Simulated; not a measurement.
# YBRh3 (Pm-3m): vibrational entropy S against temperature, fitted and tested on a withheld row

System: YBRh3 (Pm-3m), 1 Y, 1 B and 3 Rh in the cell. Cell as run: a = 4.149, b = 4.149, c = 4.149 Å, angles 90.0, 90.0, 90.0°, 5 atoms. From the study “YBRh3 (Pm-3m): phonons and vibrational spectra”.

Method: DFT PBEsol, scalar-relativistic, plane waves, PAW; PAW set soft_1. Settings shared by all rows: cutoff 420 eV, 8×8×8 k-mesh, 4×4×4 q-mesh, Methfessel-Paxton occupations, smearing width 0.2 eV, PAW set soft 1. The phonon runs are without spin polarisation, although the cell has an odd electron count. These are harmonic frequencies at zero temperature: anharmonic shifts, linewidths and thermal expansion are left out.

Harmonic thermodynamic functions per atom, from the density of states. Interpolated from a 4×4×4 q mesh.

Results; the value marked ? is withheld:

| temperature (K) | vibrational entropy S (J/mol-atom/K) |
| --- | --- |
| 0 | 0.00 |
| 50 | 2.15 |
| 100 | 8.93 |
| 200 | 20.48 |
| 300 | 28.81 |
| 400 | 35.23 |
| 500 | 40.41 |
| 600 | ? |
| 700 | 48.45 |
| 800 | 51.69 |
| 900 | 54.56 |
| 1000 | 57.14 |

**Question.** Fit the rows given and predict the vibrational entropy S at temperature = 600 K.

**Law.** At high temperature the harmonic entropy is S = 3R [ln(T/θ₀) + 1] + b/T², with kθ₀ the geometric mean of ħω, so S − 3R ln T is a straight line in 1/T² (3R = 24.943 J/(mol K), T in K). Only rows from 300 K up are used. In symbols, S − 3R ln T = c0 + c1 (10⁴/T²), with vibrational entropy S in J/mol-atom/K.

**Fit.** Least squares on 7 rows: the means are 0.0388556 for 10⁴/T² and -114.652 for S − 3R ln T; the sums about the means are Sxx = 0.00819644 and Sxy = 0.138133. So c1 = Sxy/Sxx = 16.8527 and c0 = -114.652 − c1 × 0.0388556 = -115.307.

| temperature (K) | 10⁴/T² | S − 3R ln T | computed | fit | computed − fit |
| --- | --- | --- | --- | --- | --- |
| 300 | 0.11111 | -113.4617 | 28.81 | 28.837 | -0.027 |
| 400 | 0.0625 | -114.2175 | 35.23 | 35.194 | 0.036 |
| 500 | 0.04 | -114.6035 | 40.41 | 40.381 | 0.029 |
| 700 | 0.020408 | -114.9562 | 48.45 | 48.443 | 0.007 |
| 800 | 0.015625 | -115.0469 | 51.69 | 51.693 | -0.003 |
| 900 | 0.012346 | -115.1149 | 54.56 | 54.576 | -0.016 |
| 1000 | 0.01 | -115.1629 | 57.14 | 57.164 | -0.024 |

The intercept is 3R (1 − ln θ₀), so θ₀ = exp(1 − c0/3R) = 277 K, or 192 cm⁻¹.

**Prediction.** At temperature = 600 K, 10⁴/T² = 0.027778, the fit gives S − 3R ln T = -114.8389, so the law predicts 44.722 J/mol-atom/K. The computed value is 44.74 J/mol-atom/K, 0.018 above the prediction (under 0.1 % of it). The row lies between fitted rows, so this is an interpolation.

The run (DFPT phonons, PBEsol, YBRh3, 5 atoms, k-mesh 8×8×8, cutoff 420 eV, q-mesh 4×4×4) took 24 min on 4 threads of Arm Neoverse V1, shared host.

[Hosts, paths, dates, database ids (printed as entryN), source tags and the programs' standing remarks are cut or masked in the printed files.]
